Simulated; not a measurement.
Computed results, one entry a study.

**Lattice dynamics of InAs (F-43m)**

Symmetry: F-43m, No. 216, cubic system. Conventional cell: a = 6.087 Å, b = 6.087 Å, c = 6.087 Å, α = 90.00°, β = 90.00°, γ = 90.00°. In has 4 As at 2.64 Å nearest. As has 4 In at 2.64 Å nearest. Farther neighbours are not listed.

```
method                                                  : DFT PBEsol, scalar-relativistic, plane waves, PAW; PAW set soft_1
program                                                 : unnamed code
settings of one run                                     : cutoff 420 eV, 12×12×12 k-mesh, 4×4×4 q-mesh, Methfessel-Paxton occupations, smearing width 0.2 eV, PAW set soft 1
cost                                                    : 4 runs, 4.3 min in all on 4 threads of Intel Xeon 6975P-C (Granite Rapids), shared host (the runs of this entry)
notes                                                   : The database entry behind the starting cell differs from later determinations by our own check (about 0.4 % short). The program’s warnings: phonon interpolation lacks dipole term, phonon interpolation lacks quadrupole term and unresolved pair at count. Where the functional closes the gap at Γ, the partly filled states at that one point of a Γ-centred mesh soften the zone-centre modes by up to a few per cent. With no gap, or one that is small against the smearing, the frequencies hang on the k mesh and the smearing, most of all near Kohn anomalies. [rest of the remark cut]
space group after relaxation (within 0.01 Å)            : F-43m
volume per atom                                         : 28.2 Å³
electronic character                                    : no gap on this mesh
highest optical mode at the zone centre (no LO-TO term) : 208 cm⁻¹
lowest optical zone-centre mode                         : 208 cm⁻¹
lowest mode on the q mesh (acoustic modes at Γ apart)   : 34.7 cm⁻¹
highest frequency on the path or at a solved wavevector : 222 cm⁻¹
zero-point energy per atom                              : 26.5 meV
heat capacity at 300 K                                  : 23.8 J/(mol atoms K)
vibrational entropy at 300 K                            : 39.4 J/(mol atoms K)
Debye temperature (second moment)                       : 295 K
imaginary modes on the 4×4×4 q mesh                     : none
```

The structure is a minimum as far as tested: no mode is imaginary at the 8 irreducible wavevectors of the 4×4×4 mesh, and the softest away from the acoustic zeros lies at 35 cm⁻¹. The optical modes at Γ form one degenerate level at 208 cm⁻¹.

[Logs are printed without paths, hosts, clocks, repeated set-up lines and the standing remarks that a program may print on its own settings, such as how far it seeks lower states.]

[Hosts, paths, dates, database ids (printed as entryN), source tags and the programs' standing remarks are cut or masked in the printed files.]
